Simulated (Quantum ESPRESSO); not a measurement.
# KClO2: valence-band photoemission, part 7 of 16

Wanted: projected DOS of KClO2, weighted into photoemission and X-ray emission spectra, at several levels of theory.

Quantum ESPRESSO 7.5; DFT, PBEsol, plane waves, ultrasoft GBRV pseudopotentials, scalar-relativistic (the session's first sound run).

So far. Step 5 (The base run: bands): The path shows an indirect gap of 2.19 eV (valence top at Γ, conduction bottom at Y). The least direct gap is 2.93 eV. Step 6 (With LDA: self-consistent run): At this level the gap is 2.11 eV on the k-mesh of the self-consistent run, which can miss the band edges.

**7. With LDA: levels for the DOS**

Level of this step: DFT, LDA, plane waves, ultrasoft GBRV pseudopotentials, scalar-relativistic (Quantum ESPRESSO).

The levels for the density of states are solved on the fixed potential, without another SCF cycle.

nscf.in reads:

```
&control
  calculation = 'nscf'
  prefix = 'pes'
  outdir = './tmp'
  pseudo_dir = './pp'
  verbosity = 'high'
/
&system
  ibrav = 0
  nat = 8
  ntyp = 3
  ecutwfc = 40.0
  ecutrho = 200.0
  occupations = 'smearing'
  nbnd = 48
  smearing = 'fd'
  degauss = 0.00147
/
&electrons
  conv_thr = 4.8e-08
  mixing_beta = 0.5
  electron_maxstep = 120
  diago_full_acc = .true.
/
ATOMIC_SPECIES
K 39.0983 k_lda_v1.4.uspp.F.UPF
Cl 35.4500 cl_lda_v1.4.uspp.F.UPF
O 15.9990 o_lda_v1.2.uspp.F.UPF
CELL_PARAMETERS angstrom
 3.072300000 -3.189900000 0.000000000
 3.072300000 3.189900000 0.000000000
 0.000000000 0.000000000 7.375500000
ATOMIC_POSITIONS crystal
K 0.000000000 0.000000000 0.500000000
K 0.000000000 0.000000000 0.000000000
Cl 0.468610000 0.531390000 0.750000000
Cl 0.531390000 0.468610000 0.250000000
O 0.881600000 0.531000000 0.250000000
O 0.118400000 0.469000000 0.750000000
O 0.531000000 0.881600000 0.750000000
O 0.469000000 0.118400000 0.250000000
K_POINTS automatic
8 8 6 0 0 0
```

Command:

```bash
$ OMP_NUM_THREADS=1 mpirun -n 4 pw.x -nk 4 -in nscf.in > nscf.out
```

The program printed:

```text
[banner, memory and clock lines left out]
Program PWSCF v.7.5 starts

          URL

     Atomic positions and unit cell read from directory:
     ./tmp/pes.save/

     Message from routine setup:
     using ibrav=0 with symmetry is DISCOURAGED, use correct ibrav instead

     G-vector sticks info

     bravais-lattice index     =            0
     lattice parameter (alat)  =       8.3693  a.u.
     unit-cell volume          =     975.5707 (a.u.)^3
     number of atoms/cell      =            8
     number of atomic types    =            3
     number of electrons       =        56.00
     number of Kohn-Sham states=           48
     kinetic-energy cutoff     =      40.0000  Ry
     charge density cutoff     =     200.0000  Ry
     Exchange-correlation= SLA  PZ   NOGX NOGC
                           (   1   1   0   0   0   0   0)

     celldm(1)=   8.369266  celldm(2)=   0.000000  celldm(3)=   0.000000
     celldm(4)=   0.000000  celldm(5)=   0.000000  celldm(6)=   0.000000

     crystal axes: (cart. coord. in units of alat)
               a(1) = (   0.693705  -0.720259   0.000000 )
               a(2) = (   0.693705   0.720259   0.000000 )
               a(3) = (   0.000000   0.000000   1.665340 )

     reciprocal axes: (cart. coord. in units 2 pi/alat)
               b(1) = (  0.720767 -0.694195  0.000000 )
               b(2) = (  0.720767  0.694195 -0.000000 )
               b(3) = ( -0.000000  0.000000  0.600478 )

     PseudoPot. # 1 for K  read from file:
     ./pp/k_lda_v1.4.uspp.F.UPF
     Pseudo is Ultrasoft + core correction, Zval =  9.0
     Generated by new atomic code, or converted to UPF format
     Using radial grid of  841 points,  6 beta functions with:
                l(1) =   0
                l(2) =   0
                l(3) =   1
                l(4) =   1
                l(5) =   2
                l(6) =   2
     Q(r) pseudized with  6 coefficients,  rinner =    1.500   1.500   1.500
                                                       1.500   1.500

     PseudoPot. # 2 for Cl read from file:
     ./pp/cl_lda_v1.4.uspp.F.UPF
     Pseudo is Ultrasoft + core correction, Zval =  7.0
     Generated by new atomic code, or converted to UPF format
     Using radial grid of  909 points,  6 beta functions with:
                l(1) =   0
                l(2) =   0
                l(3) =   1
                l(4) =   1
                l(5) =   2
                l(6) =   2
     Q(r) pseudized with  8 coefficients,  rinner =    1.300   1.300   1.300
                                                       1.300   1.300

     PseudoPot. # 3 for O  read from file:
     ./pp/o_lda_v1.2.uspp.F.UPF
     Pseudo is Ultrasoft + core correction, Zval =  6.0
     Generated by new atomic code, or converted to UPF format
     Using radial grid of  737 points,  5 beta functions with:
                l(1) =   0
                l(2) =   0
                l(3) =   1
                l(4) =   1
                l(5) =   2
     Q(r) pseudized with  8 coefficients,  rinner =    0.900   0.900   0.900
                                                       0.900   0.900

     atomic species   valence    mass     pseudopotential
     K                 9.00    39.09830     K ( 1.00)
     Cl                7.00    35.45000     Cl( 1.00)
     O                 6.00    15.99900     O ( 1.00)

      8 Sym. Ops., with inversion, found ( 4 have fractional translation)

                                    s                        frac. trans.

      isym =  1     identity

 cryst.   s( 1) = (     1          0          0      )
                  (     0          1          0      )
                  (     0          0          1      )

 cart.    s( 1) = (  1.0000000 -0.0000000  0.0000000 )
                  (  0.0000000  1.0000000  0.0000000 )
                  (  0.0000000  0.0000000  1.0000000 )

      isym =  2     180 deg rotation - cart. axis [0,0,1]

 cryst.   s( 2) = (    -1          0          0      )    f =(  0.0000000 )
                  (     0         -1          0      )       (  0.0000000 )
                  (     0          0          1      )       ( -0.5000000 )

 cart.    s( 2) = ( -1.0000000  0.0000000  0.0000000 )    f =(  0.0000000 )
                  ( -0.0000000 -1.0000000  0.0000000 )       (  0.0000000 )
                  (  0.0000000  0.0000000  1.0000000 )       ( -0.8326701 )

      isym =  3     180 deg rotation - cart. axis [0,1,0]

 cryst.   s( 3) = (     0         -1          0      )    f =(  0.0000000 )
                  (    -1          0          0      )       (  0.0000000 )
                  (     0          0         -1      )       ( -0.5000000 )

 cart.    s( 3) = ( -1.0000000 -0.0000000  0.0000000 )    f =(  0.0000000 )
                  ( -0.0000000  1.0000000  0.0000000 )       (  0.0000000 )
                  (  0.0000000  0.0000000 -1.0000000 )       ( -0.8326701 )

      isym =  4     180 deg rotation - cart. axis [1,0,0]

 cryst.   s( 4) = (     0          1          0      )
                  (     1          0          0      )
                  (     0          0         -1      )

 cart.    s( 4) = (  1.0000000  0.0000000  0.0000000 )
                  (  0.0000000 -1.0000000  0.0000000 )
                  (  0.0000000  0.0000000 -1.0000000 )

      isym =  5     inversion

 cryst.   s( 5) = (    -1          0          0      )
                  (     0         -1          0      )
                  (     0          0         -1      )

 cart.    s( 5) = ( -1.0000000  0.0000000  0.0000000 )
                  ( -0.0000000 -1.0000000  0.0000000 )
                  (  0.0000000  0.0000000 -1.0000000 )

      isym =  6     inv. 180 deg rotation - cart. axis [0,0,1]

 cryst.   s( 6) = (     1          0          0      )    f =(  0.0000000 )
                  (     0          1          0      )       (  0.0000000 )
                  (     0          0         -1      )       ( -0.5000000 )

 cart.    s( 6) = (  1.0000000 -0.0000000  0.0000000 )    f =(  0.0000000 )
                  (  0.0000000  1.0000000  0.0000000 )       (  0.0000000 )
                  (  0.0000000  0.0000000 -1.0000000 )       ( -0.8326701 )

      isym =  7     inv. 180 deg rotation - cart. axis [0,1,0]

 cryst.   s( 7) = (     0          1          0      )    f =(  0.0000000 )
                  (     1          0          0      )       (  0.0000000 )
                  (     0          0          1      )       ( -0.5000000 )

 cart.    s( 7) = (  1.0000000  0.0000000  0.0000000 )    f =(  0.0000000 )
                  (  0.0000000 -1.0000000  0.0000000 )       (  0.0000000 )
                  (  0.0000000  0.0000000  1.0000000 )       ( -0.8326701 )

[...]
occupation numbers
[...]
k = 0.0901 0.0868-0.3002 (  4178 PWs)   bands (ev):

[...]
occupation numbers
[...]
k = 0.1802 0.1735 0.0000 (  4184 PWs)   bands (ev):

[...]
occupation numbers
[...]
k = 0.1802 0.1735 0.1001 (  4175 PWs)   bands (ev):

[...]
occupation numbers
[...]
k = 0.1802 0.1735 0.2002 (  4173 PWs)   bands (ev):

[...]
occupation numbers
[...]
k = 0.1802 0.1735-0.3002 (  4180 PWs)   bands (ev):

[...]
occupation numbers
[...]
k = 0.2703 0.2603 0.0000 (  4157 PWs)   bands (ev):

[...]
occupation numbers
[...]
k = 0.2703 0.2603 0.1001 (  4161 PWs)   bands (ev):

[...]
occupation numbers
[...]
k = 0.2703 0.2603 0.2002 (  4180 PWs)   bands (ev):

[...]
occupation numbers
[...]
k = 0.2703 0.2603-0.3002 (  4172 PWs)   bands (ev):

[...]
occupation numbers
[...]
k =-0.3604-0.3471 0.0000 (  4166 PWs)   bands (ev):

[...]
k =-0.3604-0.3471 0.1001 (  4166 PWs)   bands (ev):

[...]
k =-0.3604-0.3471 0.2002 (  4172 PWs)   bands (ev):

[...]
k =-0.3604-0.3471-0.3002 (  4172 PWs)   bands (ev):

[...]
k = 0.1802 0.0000 0.0000 (  4157 PWs)   bands (ev):

[...]
k = 0.1802 0.0000 0.1001 (  4182 PWs)   bands (ev):

[...]
k = 0.1802 0.0000 0.2002 (  4171 PWs)   bands (ev):

[...]
k = 0.1802 0.0000-0.3002 (  4164 PWs)   bands (ev):

[...]
k = 0.2703 0.0868 0.0000 (  4167 PWs)   bands (ev):

[...]
k = 0.2703 0.0868-0.3002 (  4166 PWs)   bands (ev):

[...]
k = 0.3604 0.1735-0.3002 (  4168 PWs)   bands (ev):

[...]
k =-0.2703-0.4339 0.0000 (  4152 PWs)   bands (ev):

[...]
k =-0.2703-0.4339 0.1001 (  4164 PWs)   bands (ev):

[...]
k =-0.2703-0.4339 0.2002 (  4169 PWs)   bands (ev):

[...]
k =-0.2703-0.4339-0.3002 (  4170 PWs)   bands (ev):

[...]
k =-0.1802-0.3471 0.0000 (  4163 PWs)   bands (ev):

[...]
k =-0.1802-0.3471 0.1001 (  4167 PWs)   bands (ev):

[...]
k =-0.1802-0.3471 0.2002 (  4181 PWs)   bands (ev):

[...]
k =-0.1802-0.3471-0.3002 (  4168 PWs)   bands (ev):

[...]
k =-0.0901-0.2603 0.0000 (  4176 PWs)   bands (ev):

[...]
k =-0.0901-0.2603 0.1001 (  4181 PWs)   bands (ev):

[...]
k =-0.0901-0.2603 0.2002 (  4184 PWs)   bands (ev):

[...]
k =-0.0901-0.2603-0.3002 (  4178 PWs)   bands (ev):

[...]
k = 0.0000-0.1735 0.0000 (  4198 PWs)   bands (ev):

[...]
k = 0.0000-0.1735 0.1001 (  4182 PWs)   bands (ev):

[...]
k = 0.0000-0.1735 0.2002 (  4187 PWs)   bands (ev):

[...]
k = 0.0000-0.1735-0.3002 (  4194 PWs)   bands (ev):

[...]
k = 0.3604 0.0000 0.1001 (  4168 PWs)   bands (ev):

[...]
k = 0.3604 0.0000 0.2002 (  4179 PWs)   bands (ev):

[...]
k = 0.3604 0.0000-0.3002 (  4164 PWs)   bands (ev):

[...]
k = 0.4505 0.0868 0.0000 (  4162 PWs)   bands (ev):

[...]
k = 0.4505 0.0868 0.1001 (  4166 PWs)   bands (ev):

[...]
k = 0.4505 0.0868 0.2002 (  4159 PWs)   bands (ev):

[...]
k = 0.4505 0.0868-0.3002 (  4166 PWs)   bands (ev):

[...]
k =-0.1802-0.5206 0.0000 (  4152 PWs)   bands (ev):

[...]
k =-0.1802-0.5206 0.1001 (  4162 PWs)   bands (ev):

[...]
k =-0.1802-0.5206 0.2002 (  4166 PWs)   bands (ev):

[...]
k =-0.1802-0.5206-0.3002 (  4160 PWs)   bands (ev):

[...]
k =-0.0901-0.4339 0.0000 (  4150 PWs)   bands (ev):

[...]
k =-0.0901-0.4339 0.1001 (  4170 PWs)   bands (ev):

[...]
k =-0.0901-0.4339 0.2002 (  4166 PWs)   bands (ev):

[...]
k =-0.0901-0.4339-0.3002 (  4164 PWs)   bands (ev):

[...]
k = 0.0000-0.3471 0.0000 (  4164 PWs)   bands (ev):

[...]
k = 0.0000-0.3471 0.1001 (  4179 PWs)   bands (ev):

[...]
k = 0.0000-0.3471 0.2002 (  4183 PWs)   bands (ev):

[...]
k = 0.0000-0.3471-0.3002 (  4168 PWs)   bands (ev):

[...]
k = 0.5406 0.0000 0.0000 (  4146 PWs)   bands (ev):

[...]
k = 0.5406 0.0000 0.1001 (  4149 PWs)   bands (ev):

[...]
k = 0.5406 0.0000 0.2002 (  4162 PWs)   bands (ev):

[...]
k = 0.5406 0.0000-0.3002 (  4162 PWs)   bands (ev):

[...]
k =-0.0901-0.6074 0.0000 (  4138 PWs)   bands (ev):

[...]
k =-0.0901-0.6074 0.1001 (  4138 PWs)   bands (ev):

[...]
k =-0.0901-0.6074 0.2002 (  4160 PWs)   bands (ev):

[...]
k =-0.0901-0.6074-0.3002 (  4170 PWs)   bands (ev):

[...]
k =-0.0000-0.5206 0.0000 (  4134 PWs)   bands (ev):

[...]
occupation numbers
[...]
k =-0.0000-0.5206 0.1001 (  4144 PWs)   bands (ev):

[...]
occupation numbers
[...]
k =-0.0000-0.5206 0.2002 (  4155 PWs)   bands (ev):

[...]
occupation numbers
[...]
k =-0.0000-0.5206-0.3002 (  4168 PWs)   bands (ev):

[...]
occupation numbers
[...]
k =-0.7208 0.0000 0.0000 (  4148 PWs)   bands (ev):

[...]
occupation numbers
[...]
k =-0.7208 0.0000 0.1001 (  4148 PWs)   bands (ev):

[...]
occupation numbers
[...]
k =-0.7208 0.0000 0.2002 (  4156 PWs)   bands (ev):

[...]
occupation numbers
[...]
k =-0.7208 0.0000-0.3002 (  4148 PWs)   bands (ev):

[...]
10.2941  10.2941  12.2233  12.2233  12.5425  12.5425  12.9693  12.9693
    13.0130  13.0130  13.3573  13.3573  13.6490  13.6490  14.0897  14.0897

     occupation numbers
     1.0000   1.0000   1.0000   1.0000   1.0000   1.0000   1.0000   1.0000
     1.0000   1.0000   1.0000   1.0000   1.0000   1.0000   1.0000   1.0000
     1.0000   1.0000   1.0000   1.0000   1.0000   1.0000   1.0000   1.0000
     1.0000   1.0000   1.0000   1.0000   0.0000   0.0000   0.0000   0.0000
     0.0000   0.0000   0.0000   0.0000   0.0000   0.0000   0.0000   0.0000
     0.0000   0.0000   0.0000   0.0000   0.0000   0.0000   0.0000   0.0000

     the Fermi energy is     6.0943 ev
     (compare with:     6.0113 eV, computed in scf)

     XML data file, pseudopotentials, collected wavefunctions

                                        0.00s GPU  (    1616 calls)
```

Run time: 2.8 min. Hardware: 4 MPI ranks of Arm Neoverse V1, shared host.

Numbers from this step:

```yaml
fermi_energy: 6.094 eV
```

(Part 7 of 16 ends here.)

[Logs are printed without paths, hosts, clocks, repeated set-up lines and the standing remarks that a program may print on its own settings, such as how far it seeks lower states.]

[Hosts, paths, dates, database ids (printed as entryN), source tags and the programs' standing remarks are cut or masked in the printed files.]

[Maps of the electrostatic potential energy from the unnamed code leave out the sawtooth potential of an applied field or a dipole correction, so their vacuum need not be flat; work functions include it.]

[Peak lists hold at most the 14 tallest peaks of each spectrum; further lines can be left out.]
